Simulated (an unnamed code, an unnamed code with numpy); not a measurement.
# SiC (Moissanite 3C): the band gap under zero-point and thermal motion, part 5 of 6

Aim: by how much do lattice vibrations shift the gap of SiC (Moissanite 3C) at 0 K and on heating?

unnamed code; DFT PBE, scalar-relativistic, plane waves, PAW.

So far. Step 12 (Thermal line, sign -1): The run ends at a pressure of 4.52 GPa. Step 14 (Phonons, q mesh 4×4×4): On this path the spectrum ends at 959 cm⁻¹ (at Γ). No branch goes imaginary on this path.

**15. The crystal at rest, 128 atoms**

System of this step: SiC (Moissanite 3C). The cell holds 128 atoms: 64 Si and 64 C. Its edges and angles: a = 12.326 Å, b = 12.326 Å, c = 12.326 Å, α = 60.0°, β = 60.0°, γ = 60.0°. It derives from SiC, repeated 4×4×4.

input.yaml reads:

```yaml
crystal:
  lattice:
    - [0.0, 8.716, 8.716]
    - [8.716, 0.0, 8.716]
    - [8.716, 8.716, 0.0]
  atoms:
    - { symbol: Si, position: [0.0, 0.0, 0.0] }
    - { symbol: Si, position: [0.25, 0.0, 0.0] }
    - { symbol: Si, position: [0.5, 0.0, 0.0] }
    - { symbol: Si, position: [0.75, 0.0, 0.0] }
    - { symbol: Si, position: [0.0, 0.25, 0.0] }
    - { symbol: Si, position: [0.25, 0.25, 0.0] }
    - { symbol: Si, position: [0.5, 0.25, 0.0] }
    - { symbol: Si, position: [0.75, 0.25, 0.0] }
    - { symbol: Si, position: [0.0, 0.5, 0.0] }
    - { symbol: Si, position: [0.25, 0.5, 0.0] }
    - { symbol: Si, position: [0.5, 0.5, 0.0] }
    - { symbol: Si, position: [0.75, 0.5, 0.0] }
    - { symbol: Si, position: [0.0, 0.75, 0.0] }
    - { symbol: Si, position: [0.25, 0.75, 0.0] }
    - { symbol: Si, position: [0.5, 0.75, 0.0] }
    - { symbol: Si, position: [0.75, 0.75, 0.0] }
    - { symbol: Si, position: [0.0, 0.0, 0.25] }
    - { symbol: Si, position: [0.25, 0.0, 0.25] }
    - { symbol: Si, position: [0.5, 0.0, 0.25] }
    - { symbol: Si, position: [0.75, 0.0, 0.25] }
    - { symbol: Si, position: [0.0, 0.25, 0.25] }
    - { symbol: Si, position: [0.25, 0.25, 0.25] }
    - { symbol: Si, position: [0.5, 0.25, 0.25] }
    - { symbol: Si, position: [0.75, 0.25, 0.25] }
    - { symbol: Si, position: [0.0, 0.5, 0.25] }
    - { symbol: Si, position: [0.25, 0.5, 0.25] }
    - { symbol: Si, position: [0.5, 0.5, 0.25] }
    - { symbol: Si, position: [0.75, 0.5, 0.25] }
    - { symbol: Si, position: [0.0, 0.75, 0.25] }
    - { symbol: Si, position: [0.25, 0.75, 0.25] }
[... 92 atom lines left out ...]
    - { symbol: C, position: [0.6875, 0.6875, 0.9375] }
    - { symbol: C, position: [0.9375, 0.6875, 0.9375] }
    - { symbol: C, position: [0.1875, 0.9375, 0.9375] }
    - { symbol: C, position: [0.4375, 0.9375, 0.9375] }
    - { symbol: C, position: [0.6875, 0.9375, 0.9375] }
    - { symbol: C, position: [0.9375, 0.9375, 0.9375] }
kpoints:
  mp_grid: { grid: [2, 2, 2] }
hamiltonian:
  xc: pbe
scf:
  occupations: { method: gaussian, width: 0.01 }
  n_extra_bands: 32
output:
  stress: true
  eigenvalues: true
  eigenstates: { kpoints: [[0.0, 0.0, 0.0], [0.0, 0.0, 0.0]] }
```

Launch:

```
$ dft run input.yaml --threads 4 --pin off --max-ram 16384MiB --backend cpu --events-out ev --progress --plain --runs-dir out
```

Numbers of over 12 decimals in the logs are rounded to 6 here.

The program printed:

```text
[...]
Crystal: 128 atoms, lattice volume = 1324.286 Å³
Basis set: ecut = 420 eV, 25893 PW (Γ)
Bands: 288, of which v1, the nominal top of the filled ones, is band 256 counted from 1 (255 counted from 0)
Symmetry: 1536 space group operations
[...]
k-points: 3 of 8
[...]
-0.000000       0.000000       3.269824
  P = ⅓ Tr σ = 3.2698 GPa (32.698 kbar)
--- Band table (eV) ---
  k-point 0: bands = [... 252 lower, 8.8748, 9.4806, 9.4806, 9.4806, 10.8393, 10.8393, 10.8393, 13.2085, ... 28 higher]
  k-point 1: bands = [... 252 lower, 9.2799, 9.2799, 9.2799, 9.2799, 11.7465, 11.7465, 11.7465, 11.7465, ... 28 higher]
  k-point 2: bands = [... 252 lower, 9.3239, 9.3239, 9.3239, 9.3239, 11.5691, 11.5691, 12.5374, 12.5374, ... 28 higher]
[key lines of the parts left out:]
SCF converged after 6 iterations
Free energy (F): -56777.975370 eV
Fermi energy:    10.159926 eV
```

Wall time 2 min (4 threads of Arm Neoverse V1, shared host); peak memory 6.8 GiB.

The run ends at a pressure of 3.27 GPa.

**16. The gap's renormalisation, supercell 4×4×4**

This step: DFT PBE, scalar-relativistic, plane waves, PAW (unnamed code with numpy post-processing).

This step gave:

| Item | Value |
| --- | --- |
| gap at rest | 1.359 eV |
| atoms | 128 |
| zero point renormalisation | -88.3 meV |
| Fröhlich term left out | -75.1 meV at 0 K: isotropic Froehlich term of the waves longer than the supercell, not in the shifts above |

**17. Another volume, V/V0 0.985**

A slightly different volume, for the modes' and the gap's change with it.

This step: DFT PBE, scalar-relativistic, plane waves, PAW (unnamed code).

System of this step: SiC (Moissanite 3C). The structure is cubic, space group F-43m (No. 216). The conventional cell has a = 4.336 Å, b = 4.336 Å, c = 4.336 Å, α = 90.00°, β = 90.00°, γ = 90.00°. Nearest to Si lie 4 C at 1.88 Å. Nearest to C lie 4 Si at 1.88 Å. Farther neighbours are not listed.

input.yaml reads:

```yaml
crystal:
  lattice:
    - [0.0, 2.1680500665, 2.1680500665]
    - [2.1680500665, 0.0, 2.1680500665]
    - [2.1680500665, 2.1680500665, 0.0]
  atoms:
    - { symbol: Si, position: [0.0, 0.0, 0.0] }
    - { symbol: C, position: [0.75, 0.75, 0.75] }
kpoints:
  mp_grid: { grid: [12, 12, 12] }
hamiltonian:
  xc: pbe
scf:
  occupations: { method: fixed }
output:
  forces: true
  stress: true
  eigenvalues: true
```

The program printed:

```text
[...]
Crystal: 2 atoms, lattice volume = 20.382 Å³
Basis set: ecut = 420 eV, 411 PW (Γ), exchange–correlation on 48×48×48 points (8 copies of the dense FFT grid, shifted against one another)
Bands: 8, of which v1, the nominal top of the filled ones, is band 4 counted from 1 (3 counted from 0)
Symmetry: 24 space group operations
[...]
k-points: 72 of 1728 (time reversal used)
[...]
SCF iter   1: F=—  HF=-887.147402 eV  |F-HF|=—  |Δ(HF+E_count)|=         —  Δρ=2.13e-3  dr2=9.06e-4  ethr=1.77e-3  ⟨swp⟩=4.8  Hψ=4058  notcnv=0  defer=113
[...]
SCF iter   6: F=-887.147439 eV  HF=-887.147439 eV  |F-HF|=3.93e-11  |Δ(HF+E_count)|=   1.69e-9  Δρ=3.77e-7  dr2=1.52e-11  ethr=1.24e-11  ⟨swp⟩=4.1  Hψ=2976  notcnv=0
SCF 1 converged in 6 iterations: F = -887.147439 eV  dr2 = 1.52e-11
[...]
SCF converged after 6 iterations
Free energy (F): -887.147439 eV
[...]
Internal energy: -887.147439 eV  (E = F + TS)
E sigma→0 (E₀):  -887.147439 eV
Fermi energy:    9.670692 eV
[...]
--- Stress (GPa, compression-positive) ---
        6.775273      -0.000000      -0.000000
       -0.000000       6.775273       0.000000
       -0.000000       0.000000       6.775273
  P = ⅓ Tr σ = 6.7753 GPa (67.753 kbar)
--- Band table (eV; the first three rows and the last of 72) ---
[...]
```

Elapsed: 0.58 s, on 4 threads; peak memory 0.28 GiB.

Numbers from this step:

```yaml
free_energy: -887.1474 eV
pressure: 6.775 GPa
energy_per_atom: -443.5737 eV
volume_per_atom: 10.19 Å³/atom
gap_on_the_ground_state_mesh: 1.346 eV
direct_gap_on_the_ground_state_mesh: 4.561 eV
```

The run ends at a pressure of 6.78 GPa.

**18. Band edges at this volume, V/V0 0.985**

input.yaml, the sections that differ from step 17:

```yaml
scf:
  occupations: { method: gaussian, width: 0.01 }
  n_extra_bands: 8
output:
  eigenvalues: true
  eigenstates: { kpoints: [[0.0, 0.0, 0.0], [0.0, 0.5, 0.5]] }
checkpoint:
  read: start.run
  write: ck
  compress: false
  write_wavefunctions: false
  write_every: 100000
# crystal, kpoints, hamiltonian: as in step 17
```

The program printed:

```text
[...]
Crystal: 2 atoms, lattice volume = 20.382 Å³
Basis set: ecut = 420 eV, 411 PW (Γ)
Bands: 12, of which v1, the nominal top of the filled ones, is band 4 counted from 1 (3 counted from 0)
Symmetry: 24 space group operations
[...]
k-points: 72 of 1728 (time reversal used)
[...]
SCF iter   2: F=-887.147441 eV  HF=-887.147441 eV  |F-HF|=1.08e-11  |Δ(HF+E_count)|=  6.96e-10  Δρ=3.22e-7  dr2=1.21e-11  ethr=1.00e-12  ⟨swp⟩=3.9  Hψ=2533  notcnv=0
SCF 1 converged in 2 iterations: F = -887.147441 eV  dr2 = 1.21e-11
[...]
SCF converged after 2 iterations
Free energy (F): -887.147441 eV
[...]
Internal energy: -887.147441 eV  (E = F + TS)
E sigma→0 (E₀):  -887.147441 eV
Fermi energy:    10.343572 eV
[...]
--- Band table (eV; the first three rows and the last of 72) ---
  k-point 0: bands = [-5.8523, 9.6707, 9.6707, 9.6707, 16.0610, 17.0862, 17.0862, 17.0862, ... 4 higher]
  k-point 1: bands = [-5.7148, 8.9433, 9.5758, 9.5758, 16.2894, 17.2497, 17.2634, 17.2634, ... 4 higher]
  k-point 2: bands = [-5.3064, 7.2901, 9.3404, 9.3404, 16.1434, 17.6051, 17.6051, 18.1563, ... 4 higher]
  k-point 71: bands = [-0.5234, 2.6268, 4.6150, 4.9279, 14.9001, 19.2320, 19.2915, 19.5106, ... 4 higher]
```

Run time: 0.72 s. Hardware: 4 threads; peak memory 0.28 GiB.

From the run's Fermi level; bands 1 to 4 are filled. Levels at the listed points:

| k1 | k2 | k3 | band 2 (eV) | band 3 (eV) | band 4 (eV) | band 5 (eV) | band 6 (eV) | band 7 (eV) |
| --- | --- | --- | --- | --- | --- | --- | --- | --- |
| 0 | 0 | 0 | -0.6729 | -0.6729 | -0.6729 | 5.717 | 6.743 | 6.743 |
| 0 | 0.5 | 0.5 | -8.519 | -3.888 | -3.888 | 0.6729 | 3.706 | 13.52 |

**19. Phonons, q mesh 4×4×4, V/V0 0.985**

input.yaml, the sections that differ from step 18:

```yaml
scf:
  occupations: { method: fixed }
output:
  eigenvalues: true
phonons:
  method: dfpt
  qmesh: [4, 4, 4]
  temperatures: { t_max: 1000, t_step: 50 }
  qpath:
    path:
      - [[0.0, 0.0, 0.0], [-0.5, -0.5, 0.0], [-0.375, -0.375, 0.25]]
      - [[-0.375, 0.0, 0.375], [0.0, 0.0, 0.0], [0.0, 0.0, 0.5], [-0.5, -0.25, 0.25], [-0.5, -0.5, 0.0]]
    npoints: 10
# crystal, kpoints, hamiltonian: as in step 18
# checkpoint: removed
```

The program printed:

```text
[...]
Crystal: 2 atoms, lattice volume = 20.382 Å³
Basis set: ecut = 420 eV, 411 PW (Γ), exchange–correlation on 48×48×48 points (8 copies of the dense FFT grid, shifted against one another)
Bands: 8, of which v1, the nominal top of the filled ones, is band 4 counted from 1 (3 counted from 0)
Symmetry: 24 space group operations
k-points: 72 of 1728 (time reversal used)
[...]
optical modes at Γ + LO–TO along q̂ = [0.0000, 1.0000, 0.0000]:
      ω (cm⁻¹)  modes    IR ((D/Å)²/amu)
        801.51      2            40.7188
        974.92      1            20.3594
  optical modes at Γ + LO–TO along q̂ = [0.0000, 0.0000, 1.0000]:
      ω (cm⁻¹)  modes    IR ((D/Å)²/amu)
        801.51      2            40.7188
        974.92      1            20.3594
--- Phonons (arbitrary-q DFPT): 8 irreducible q on the 4×4×4 mesh ---
[...]
interpolated dispersion: 63 rows × 6 modes
[...]
[key lines of the parts left out:]
SCF converged after 7 iterations
Free energy (F): -887.147439 eV
Fermi energy:    9.670694 eV
```

The job ended after 56 s (4 threads; peak memory 0.93 GiB).

LO-TO term included. The phonon branches at the labelled points (cm⁻¹):

| point | branch 1 | branch 2 | branch 3 | branch 4 | branch 5 | branch 6 |
| --- | --- | --- | --- | --- | --- | --- |
| Γ | 0 | 0 | 0 | 802 | 802 | 975 |
| halfway | 274 | 274 | 405 | 787 | 787 | 930 |
| X | 361 | 361 | 638 | 774 | 774 | 832 |
| halfway | 359 | 392 | 618 | 768 | 772 | 844 |
| U | 349 | 442 | 572 | 763 | 768 | 865 |
| jump to K | 349 | 442 | 572 | 763 | 768 | 865 |
| halfway | 228 | 321 | 422 | 780 | 800 | 906 |
| Γ | 0 | 0 | 0 | 802 | 802 | 975 |
| halfway | 195 | 195 | 409 | 788 | 788 | 926 |
| L | 258 | 258 | 618 | 777 | 777 | 842 |
| halfway | 325 | 389 | 564 | 771 | 776 | 864 |
| W | 399 | 459 | 542 | 747 | 785 | 864 |
| halfway | 380 | 400 | 600 | 758 | 779 | 850 |
| X | 361 | 361 | 638 | 774 | 774 | 832 |

The phonon branches as a text plot (rows in cm⁻¹):

```
    955 |******                   **********
    914 |      **               **          **
    873 |        ***     *******              **     *********
    833 |           *****                       *****         ***
    792 |***************    *************************************
    751 |              ********                       **********
    711 |
    670 |
    630 |           ****                         **           ***
    589 |         **    ***                    **  ***      **
    548 |        *         *                          ******
    508 |                   ***               *
    467 |       *          *   *             *           ***
    427 |               *** *** *           *          **   **
    386 |      *      **       *                      * ********
    345 |    **  ***********     *         *         * *       **
    305 |       *           *** * **               ****
    264 |   *  *               * *        *    ******
    223 |    **                 *            **
    183 |  **                    ****    * **
    142 |  *                      ***     *
    102 | *                         **  **
     61 | *                          *  *
     20 |*                            **
         Γ           X  U|K            Γ         L        W     X
```

The highest branch reaches 975 cm⁻¹ on this path, at Γ. No branch goes imaginary on this path.

**20. Another volume, V/V0 1.015**

A slightly different volume, for the modes' and the gap's change with it.

The cell differs from the one that the last finished run ended in (a 3.066 → 3.097 Å, b 3.066 → 3.097 Å, c 3.066 → 3.097 Å).

input.yaml, the sections that differ from step 19:

```yaml
crystal:
  lattice:
    - [0.0, 2.1898409745, 2.1898409745]
    - [2.1898409745, 0.0, 2.1898409745]
    - [2.1898409745, 2.1898409745, 0.0]
  atoms:
    - { symbol: Si, position: [0.0, 0.0, 0.0] }
    - { symbol: C, position: [0.75, 0.75, 0.75] }
output:
  forces: true
  stress: true
  eigenvalues: true
# kpoints, hamiltonian, scf: as in step 19
# phonons: removed
```

The program printed:

```text
[...]
Crystal: 2 atoms, lattice volume = 21.002 Å³
Basis set: ecut = 420 eV, 411 PW (Γ), exchange–correlation on 48×48×48 points (8 copies of the dense FFT grid, shifted against one another)
Bands: 8, of which v1, the nominal top of the filled ones, is band 4 counted from 1 (3 counted from 0)
Symmetry: 24 space group operations
[...]
k-points: 72 of 1728 (time reversal used)
[...]
Free energy (F): -887.160242 eV
[...]
Internal energy: -887.160242 eV  (E = F + TS)
E sigma→0 (E₀):  -887.160242 eV
Fermi energy:    9.293134 eV
[...]
--- Stress (GPa, compression-positive) ---
        0.007355       0.000000       0.000000
        0.000000       0.007355       0.000000
        0.000000       0.000000       0.007355
  P = ⅓ Tr σ = 0.0074 GPa (0.074 kbar)
--- Band table (eV; the first three rows and the last of 72) ---
[...]
[key lines of the parts left out:]
SCF converged after 6 iterations
```

It took 0.58 s on 4 threads; peak memory 0.28 GiB.

This step gave:

```
free energy                         : -887.1602 eV
pressure                            : 0.007355 GPa
energy per atom                     : -443.5801 eV
volume per atom                     : 10.50 Å³/atom
gap on the ground-state mesh        : 1.373 eV
direct gap on the ground-state mesh : 4.530 eV
```

Between step 17 and this run (V/V0 1.015) the value for the gap on the ground-state mesh moves from 1.35 eV to 1.37 eV.

(Part 5 of 6 ends here.)

[Launcher and loader lines and one remark on files are left out of these logs.]

[Logs are printed without paths, hosts, clocks, repeated set-up lines and the standing remarks that a program may print on its own settings, such as how far it seeks lower states.]

[Hosts, paths, dates, database ids (printed as entryN), source tags and the programs' standing remarks are cut or masked in the printed files.]
